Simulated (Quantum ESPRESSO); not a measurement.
## AlCr2: parallel and opposed starts

Wanted: the moments of AlCr2 and the energy of each order that was tried.

Method: PBEsol; plane waves with GBRV 1.5 PBEsol potentials, no spin-orbit coupling, in Quantum ESPRESSO 7.5.

## (1) Set-up

Symmetry: I4/mmm, No. 139, tetragonal system. Conventional cell: a = 2.931 Å, b = 2.931 Å, c = 8.626 Å, α = 90.00°, β = 90.00°, γ = 90.00°. Nearest to Al lie 10 Cr at 2.61 to 2.72 Å. Nearest to Cr lie 4 Cr at 2.36 Å and 5 Al at 2.61 to 2.72 Å. Farther neighbours are not listed.

The cell comes from Materials Project 2023-11-01, a database of computed structures, and need not be the stable phase.

## (2) Run 1, typed as ferro ++

The signs are those of the starting moments on the seeded atoms, the atoms that are given a moment.

pw.in

```
&CONTROL
  calculation = 'scf'
  prefix = 'pwscf'
  outdir = './tmp'
  pseudo_dir = './pseudo'
  disk_io = 'nowf'
/
&SYSTEM
  ibrav = 0
  celldm(1) = 8
  nat = 3
  ntyp = 2
  ecutwfc = 40
  ecutrho = 280
  nbnd = 26
  occupations = 'smearing'
  smearing = 'fd'
  degauss = 0.00734986
  nspin = 2
  starting_magnetization(1) = 0
  starting_magnetization(2) = 0.1786
/
&ELECTRONS
  conv_thr = 6d-09
  electron_maxstep = 150
  mixing_beta = 0.3
/
ATOMIC_SPECIES
Al     26.9815 al_pbesol_v1.uspp.F.UPF
Cr     51.9961 cr_pbesol_v1.5.uspp.F.UPF
CELL_PARAMETERS alat
  -0.3461481422970    0.3461481422970    1.0187613359333
   0.3461481422970   -0.3461481422970    1.0187613359333
   0.3461481422970    0.3461481422970   -1.0187613359333
ATOMIC_POSITIONS crystal
Al      0.0000000000    0.0000000000    0.0000000000
Cr      0.3154927300    0.3154927300    0.0000000000
Cr      0.6845072700    0.6845072700    0.0000000000
K_POINTS automatic
16 16 16 0 0 0
```

Command:

```sh
$ OMP_NUM_THREADS=1 mpirun -n 4 pw.x -nk 4 -in pw.in > pw.out
```

Log:

```text
Program PWSCF v.7.5 starts

     Message from routine setup:
     using ibrav=0 with symmetry is DISCOURAGED, use correct ibrav instead

     K-points division:     npool     =       4
     Subspace diagonalization in iterative solution of the eigenvalue problem:

     G-vector sticks info
     --------------------
     sticks:   dense  smooth     PW     G-vecs:    dense   smooth      PW
     Sum        1419     811    321                19719     8529    2105

     Using Slab Decomposition

     bravais-lattice index     =            0
     lattice parameter (alat)  =       8.0000  a.u.
     unit-cell volume          =     249.9922 (a.u.)^3
     number of atoms/cell      =            3
     number of atomic types    =            2
     number of electrons       =        31.00
     number of Kohn-Sham states=           26
     kinetic-energy cutoff     =      40.0000  Ry
     charge density cutoff     =     280.0000  Ry
     scf convergence threshold =      6.0E-09
     mixing beta               =       0.3000
     number of iterations used =            8  plain     mixing
     Exchange-correlation= SLA  PW   PSX  PSC
                           (   1   4  10   8   0   0   0)

     celldm(1)=   8.000000  celldm(2)=   0.000000  celldm(3)=   0.000000
     celldm(4)=   0.000000  celldm(5)=   0.000000  celldm(6)=   0.000000

     crystal axes: (cart. coord. in units of alat)
               a(1) = (  -0.346148   0.346148   1.018761 )
               a(2) = (   0.346148  -0.346148   1.018761 )
               a(3) = (   0.346148   0.346148  -1.018761 )

     reciprocal axes: (cart. coord. in units 2 pi/alat)
               b(1) = (  0.000000  1.444468  0.490792 )
               b(2) = (  1.444468  0.000000  0.490792 )
               b(3) = (  1.444468  1.444468  0.000000 )

     PseudoPot. # 1 for Al read from file:
     al_pbesol_v1.uspp.F.UPF
     Pseudo is Ultrasoft + core correction, Zval =  3.0
     Generated by new atomic code, or converted to UPF format
     Using radial grid of  893 points,  3 beta functions with:
                l(1) =   0
                l(2) =   1
                l(3) =   2
     Q(r) pseudized with  8 coefficients,  rinner =    0.900   0.900   0.900
                                                       0.900   0.900

     PseudoPot. # 2 for Cr read from file:
     cr_pbesol_v1.5.uspp.F.UPF
     Pseudo is Ultrasoft + core correction, Zval = 14.0
     Generated by new atomic code, or converted to UPF format
     Using radial grid of  857 points,  6 beta functions with:
                l(1) =   0
                l(2) =   0
                l(3) =   1
                l(4) =   1
                l(5) =   2
                l(6) =   2
     Q(r) pseudized with  8 coefficients,  rinner =    0.950   0.950   0.950
                                                       0.950   0.950

     atomic species   valence    mass     pseudopotential
     Al                3.00    26.98150     Al( 1.00)
     Cr               14.00    51.99610     Cr( 1.00)

     Starting magnetic structure
     atomic species   magnetization
     Al              0.000
     Cr              0.179

     16 Sym. Ops., with inversion, found

   Cartesian axes

     site n.     atom                  positions (alat units)
         1        Al     tau(   1) = (   0.0000000   0.0000000   0.0000000  )
         2        Cr     tau(   2) = (   0.0000000   0.0000000   0.6428236  )
         3        Cr     tau(   3) = (   0.0000000   0.0000000   1.3946991  )

     number of k points=   349  Fermi-Dirac smearing, width (Ry)=  0.0073

     Number of k-points >= 100: set verbosity='high' to print them.

     Dense  grid:    19719 G-vectors     FFT dimensions: (  50,  50,  50)

     Smooth grid:     8529 G-vectors     FFT dimensions: (  40,  40,  40)

     Check: negative core charge=   -0.000007
     Generating pointlists ...
     new r_m :   0.2546 (alat units)  2.0368 (a.u.) for type    1
     new r_m :   0.2300 (alat units)  1.8399 (a.u.) for type    2

     Initial potential from superposition of free atoms

     starting charge      28.9976, renormalised to      31.0000

     negative rho (up, down):  4.013E-04 2.777E-04
     Starting wfcs are   24 randomized atomic wfcs +    2 random wfcs

     Self-consistent Calculation

     iteration #  1     ecut=    40.00 Ry     beta= 0.30
     Davidson diagonalization with overlap
     ethr =  1.00E-02,  avg # of iterations =  5.7

     negative rho (up, down):  7.765E-04 1.275E-03

     total energy              =    -356.18967677 Ry
     estimated scf accuracy    <       5.70474266 Ry

     total magnetization       =     1.22 Bohr mag/cell
     absolute magnetization    =     1.35 Bohr mag/cell

     iteration #  2     ecut=    40.00 Ry     beta= 0.30
     Davidson diagonalization with overlap
     ethr =  1.00E-02,  avg # of iterations =  2.1

     negative rho (up, down):  3.695E-04 1.337E-03

     total energy              =    -357.29613500 Ry
     estimated scf accuracy    <       0.86767344 Ry

     total magnetization       =     2.09 Bohr mag/cell
     absolute magnetization    =     2.21 Bohr mag/cell

     iteration #  3     ecut=    40.00 Ry     beta= 0.30
     Davidson diagonalization with overlap
     ethr =  2.80E-03,  avg # of iterations =  1.3

     negative rho (up, down):  2.510E-04 1.684E-03

     total energy              =    -357.43366733 Ry
     estimated scf accuracy    <       0.09379314 Ry

     total magnetization       =     1.44 Bohr mag/cell
     absolute magnetization    =     1.61 Bohr mag/cell

     [... further iterations left out ...]

     iteration # 11     ecut=    40.00 Ry     beta= 0.30
     Davidson diagonalization with overlap
     ethr =  3.42E-08,  avg # of iterations =  2.3

     negative rho (up, down):  3.487E-04 3.505E-04

     total energy              =    -357.47390300 Ry
     estimated scf accuracy    <       0.00000086 Ry

     total magnetization       =    -0.00 Bohr mag/cell
     absolute magnetization    =     0.00 Bohr mag/cell

     iteration # 12     ecut=    40.00 Ry     beta= 0.30
     Davidson diagonalization with overlap
     ethr =  2.78E-09,  avg # of iterations =  2.0

     negative rho (up, down):  3.491E-04 3.498E-04

     total energy              =    -357.47390478 Ry
     estimated scf accuracy    <       0.00000040 Ry

     total magnetization       =     0.01 Bohr mag/cell
     absolute magnetization    =     0.01 Bohr mag/cell

     iteration # 13     ecut=    40.00 Ry     beta= 0.30
     Davidson diagonalization with overlap
     ethr =  1.29E-09,  avg # of iterations =  2.0

     negative rho (up, down):  3.495E-04 3.493E-04

     total energy              =    -357.47390531 Ry
     estimated scf accuracy    <       0.00000003 Ry

     total magnetization       =     0.00 Bohr mag/cell
     absolute magnetization    =     0.00 Bohr mag/cell

     iteration # 14     ecut=    40.00 Ry     beta= 0.30
     Davidson diagonalization with overlap
     ethr =  1.09E-10,  avg # of iterations =  2.4

     negative rho (up, down):  3.495E-04 3.493E-04

     Magnetic moment per site  (integrated on atomic sphere of radius R)
     atom   1 (R=0.255)  charge=  1.5052  magn=  0.0001
     atom   2 (R=0.230)  charge= 11.9932  magn= -0.0002
     atom   3 (R=0.230)  charge= 11.9932  magn= -0.0002

     End of self-consistent calculation

     Number of k-points >= 100: set verbosity='high' to print the bands.

     the Fermi energy is    15.3323 ev

!    total energy              =    -357.47390545 Ry
     estimated scf accuracy    <          3.7E-09 Ry
     smearing contrib. (-TS)   =      -0.00601212 Ry
     internal energy E=F+TS    =    -357.46789333 Ry

     The total energy is F=E-TS. E is the sum of the following terms:
     one-electron contribution =    -190.20752351 Ry
     hartree contribution      =     109.60087954 Ry
     xc contribution           =     -48.85883639 Ry
     ewald contribution        =    -228.00241297 Ry

     total magnetization       =    -0.00 Bohr mag/cell
     absolute magnetization    =     0.00 Bohr mag/cell

     convergence has been achieved in  14 iterations

=------------------------------------------------------------------------------=
   JOB DONE.
=------------------------------------------------------------------------------=
```

Run time: 6 min. Hardware: 4 MPI ranks of Arm Neoverse V2, shared host; peak memory 0.64 GiB.

Spin moment in the atom's sphere by atom:

```csv
atom,spin moment in the atom's sphere (μB)
Al1,0.0001
Cr2,-0.0002
Cr3,-0.0002
```

Numbers from this step:

| Quantity | Value |
| --- | --- |
| smearing term TS | 0.08180 eV |
| magnetization | 0 μB |
| absolute magnetization | 0 μB |
| final state | non-magnetic |

## (3) Run 2 (antiferro +−)

Changes to pw.in since step 2:

```diff
@@ -11,6 +11,6 @@
   nat = 3
-  ntyp = 2
+  ntyp = 3
   ecutwfc = 40
   ecutrho = 280
-  nbnd = 26
+  nbnd = 23
   occupations = 'smearing'
@@ -21,2 +21,3 @@
   starting_magnetization(2) = 0.1786
+  starting_magnetization(3) = -0.1786
 /
@@ -29,3 +30,4 @@
 Al     26.9815 al_pbesol_v1.uspp.F.UPF
-Cr     51.9961 cr_pbesol_v1.5.uspp.F.UPF
+Cr1    51.9961 cr_pbesol_v1.5.uspp.F.UPF
+Cr2    51.9961 cr_pbesol_v1.5.uspp.F.UPF
 CELL_PARAMETERS alat
@@ -36,4 +38,4 @@
 Al      0.0000000000    0.0000000000    0.0000000000
-Cr      0.3154927300    0.3154927300    0.0000000000
-Cr      0.6845072700    0.6845072700    0.0000000000
+Cr1     0.3154927300    0.3154927300    0.0000000000
+Cr2     0.6845072700    0.6845072700    0.0000000000
 K_POINTS automatic
```

Log:

```text
[banner, memory and clock lines left out]
Program PWSCF v.7.5 starts

     Message from routine setup:
     using ibrav=0 with symmetry is DISCOURAGED, use correct ibrav instead

     bravais-lattice index     =            0
     lattice parameter (alat)  =       8.0000  a.u.
     unit-cell volume          =     249.9922 (a.u.)^3
     number of atoms/cell      =            3
     number of atomic types    =            3
     number of electrons       =        31.00
     number of Kohn-Sham states=           23
     kinetic-energy cutoff     =      40.0000  Ry
     charge density cutoff     =     280.0000  Ry
     scf convergence threshold =      6.0E-09
     mixing beta               =       0.3000
     number of iterations used =            8  plain     mixing
     Exchange-correlation= SLA  PW   PSX  PSC
                           (   1   4  10   8   0   0   0)

     celldm(1)=   8.000000  celldm(2)=   0.000000  celldm(3)=   0.000000
     celldm(4)=   0.000000  celldm(5)=   0.000000  celldm(6)=   0.000000

     crystal axes: (cart. coord. in units of alat)
               a(1) = (  -0.346148   0.346148   1.018761 )
               a(2) = (   0.346148  -0.346148   1.018761 )
               a(3) = (   0.346148   0.346148  -1.018761 )

     reciprocal axes: (cart. coord. in units 2 pi/alat)
               b(1) = (  0.000000  1.444468  0.490792 )
               b(2) = (  1.444468  0.000000  0.490792 )
               b(3) = (  1.444468  1.444468  0.000000 )

     PseudoPot. # 1 for Al read from file:
     al_pbesol_v1.uspp.F.UPF
     Pseudo is Ultrasoft + core correction, Zval =  3.0

     PseudoPot. # 2 for Cr read from file:
     cr_pbesol_v1.5.uspp.F.UPF
     Pseudo is Ultrasoft + core correction, Zval = 14.0

     PseudoPot. # 3 for Cr read from file:
     cr_pbesol_v1.5.uspp.F.UPF
     Pseudo is Ultrasoft + core correction, Zval = 14.0

     atomic species   valence    mass     pseudopotential
     Al                3.00    26.98150     Al( 1.00)
     Cr1              14.00    51.99610     Cr( 1.00)
     Cr2              14.00    51.99610     Cr( 1.00)

     Starting magnetic structure
     atomic species   magnetization
     Al              0.000
     Cr1             0.179
     Cr2            -0.179

      8 Sym. Ops. (no inversion) found

   Cartesian axes

     site n.     atom                  positions (alat units)
         1        Al     tau(   1) = (   0.0000000   0.0000000   0.0000000  )
         2        Cr1    tau(   2) = (   0.0000000   0.0000000   0.6428236  )
         3        Cr2    tau(   3) = (   0.0000000   0.0000000   1.3946991  )

     number of k points=   349  Fermi-Dirac smearing, width (Ry)=  0.0073

     Number of k-points >= 100: set verbosity='high' to print them.

     Dense  grid:    19719 G-vectors     FFT dimensions: (  50,  50,  50)

     Smooth grid:     8529 G-vectors     FFT dimensions: (  40,  40,  40)

     Check: negative core charge=   -0.000007
     Generating pointlists ...
     new r_m :   0.2546 (alat units)  2.0368 (a.u.) for type    1
     new r_m :   0.2300 (alat units)  1.8399 (a.u.) for type    2
     new r_m :   0.2300 (alat units)  1.8399 (a.u.) for type    3

     Initial potential from superposition of free atoms

     starting charge      28.9976, renormalised to      31.0000

     negative rho (up, down):  3.395E-04 3.395E-04
     Starting wfcs are   24 randomized atomic wfcs

     Self-consistent Calculation

     iteration #  1     ecut=    40.00 Ry     beta= 0.30
     Davidson diagonalization with overlap
     ethr =  1.00E-02,  avg # of iterations =  5.1

     negative rho (up, down):  1.016E-03 1.016E-03

     total energy              =    -356.30689458 Ry
     estimated scf accuracy    <       5.42678519 Ry

     total magnetization       =    -0.00 Bohr mag/cell
     absolute magnetization    =     1.68 Bohr mag/cell

     iteration #  2     ecut=    40.00 Ry     beta= 0.30
     Davidson diagonalization with overlap
     ethr =  1.00E-02,  avg # of iterations =  2.8

     negative rho (up, down):  1.028E-03 1.028E-03

     total energy              =    -357.36751402 Ry
     estimated scf accuracy    <       0.62693231 Ry

     total magnetization       =    -0.00 Bohr mag/cell
     absolute magnetization    =     3.23 Bohr mag/cell

     [... further iterations left out ...]

     iteration # 18     ecut=    40.00 Ry     beta= 0.30
     Davidson diagonalization with overlap
     ethr =  2.61E-10,  avg # of iterations =  3.6

     negative rho (up, down):  3.494E-04 3.494E-04

     total energy              =    -357.47390541 Ry
     estimated scf accuracy    <       0.00000001 Ry

     total magnetization       =     0.00 Bohr mag/cell
     absolute magnetization    =     0.00 Bohr mag/cell

     iteration # 19     ecut=    40.00 Ry     beta= 0.30
     Davidson diagonalization with overlap
     ethr =  3.96E-11,  avg # of iterations =  2.2

     negative rho (up, down):  3.494E-04 3.494E-04

     Magnetic moment per site  (integrated on atomic sphere of radius R)
     atom   1 (R=0.255)  charge=  1.5052  magn= -0.0000
     atom   2 (R=0.230)  charge= 11.9932  magn= -0.0004
     atom   3 (R=0.230)  charge= 11.9932  magn=  0.0004

     End of self-consistent calculation

     Number of k-points >= 100: set verbosity='high' to print the bands.

     the Fermi energy is    15.3323 ev

!    total energy              =    -357.47390545 Ry
     estimated scf accuracy    <          1.4E-09 Ry
     smearing contrib. (-TS)   =      -0.00601214 Ry
     internal energy E=F+TS    =    -357.46789331 Ry

     The total energy is F=E-TS. E is the sum of the following terms:
     one-electron contribution =    -190.20787158 Ry
     hartree contribution      =     109.60129467 Ry
     xc contribution           =     -48.85890343 Ry
     ewald contribution        =    -228.00241297 Ry

     total magnetization       =     0.00 Bohr mag/cell
     absolute magnetization    =     0.00 Bohr mag/cell

     convergence has been achieved in  19 iterations
```

The job ended after 4.6 min (4 MPI ranks; peak memory 0.61 GiB).

Spin moment in the atom's sphere by atom:

```csv
atom,spin moment in the atom's sphere (μB)
Al1,0.0000
Cr2,-0.0004
Cr3,0.0004
```

Numbers from this step:

```yaml
smearing_term_ts: 0.08180 eV
magnetization: 0 μB
absolute_magnetization: 0 μB
final_state: non-magnetic
```

## (4) The states side by side

An order is kept where moments of 0.15 μB or more survive with the typed signs; meshes match where a doubled cell samples the same k points as the first cell.

Orders:

```csv
start,final state,typed order kept,energy over the lowest (meV a seeded atom),largest site moment (μB),net moment (μB a cell of the first run),mesh matched,CPU time (s)
ferro ++,non-magnetic,no,0,0,0,yes,919.1
antiferro +-,non-magnetic,no,0,0,0,yes,1091
```

## (5) What came out

```yaml
lowest_state_found: non-magnetic (from ferro ++ and antiferro +-)
largest_site_moment: 0 μB
```

**Reading.** The lowest state carries no moment, and no start kept one. Only these 2 starts were compared; other wavevectors, canted and longer-period orders were not. Energies are free energies at an electronic temperature of 1160 K, which lowers moments and differences where the moments are itinerant.

[Logs and program files are shortened in this print: banners, set-up blocks, solver, clock and traceback lines can be left out without a mark of their own.]

[Logs are printed without paths, hosts, clocks, repeated set-up lines and the standing remarks that a program may print on its own settings, such as how far it seeks lower states.]

[Hosts, paths, dates, database ids (printed as entryN), source tags and the programs' standing remarks are cut or masked in the printed files.]

[Where a cell is said to come from a database of computed structures, the database is the Materials Project.]
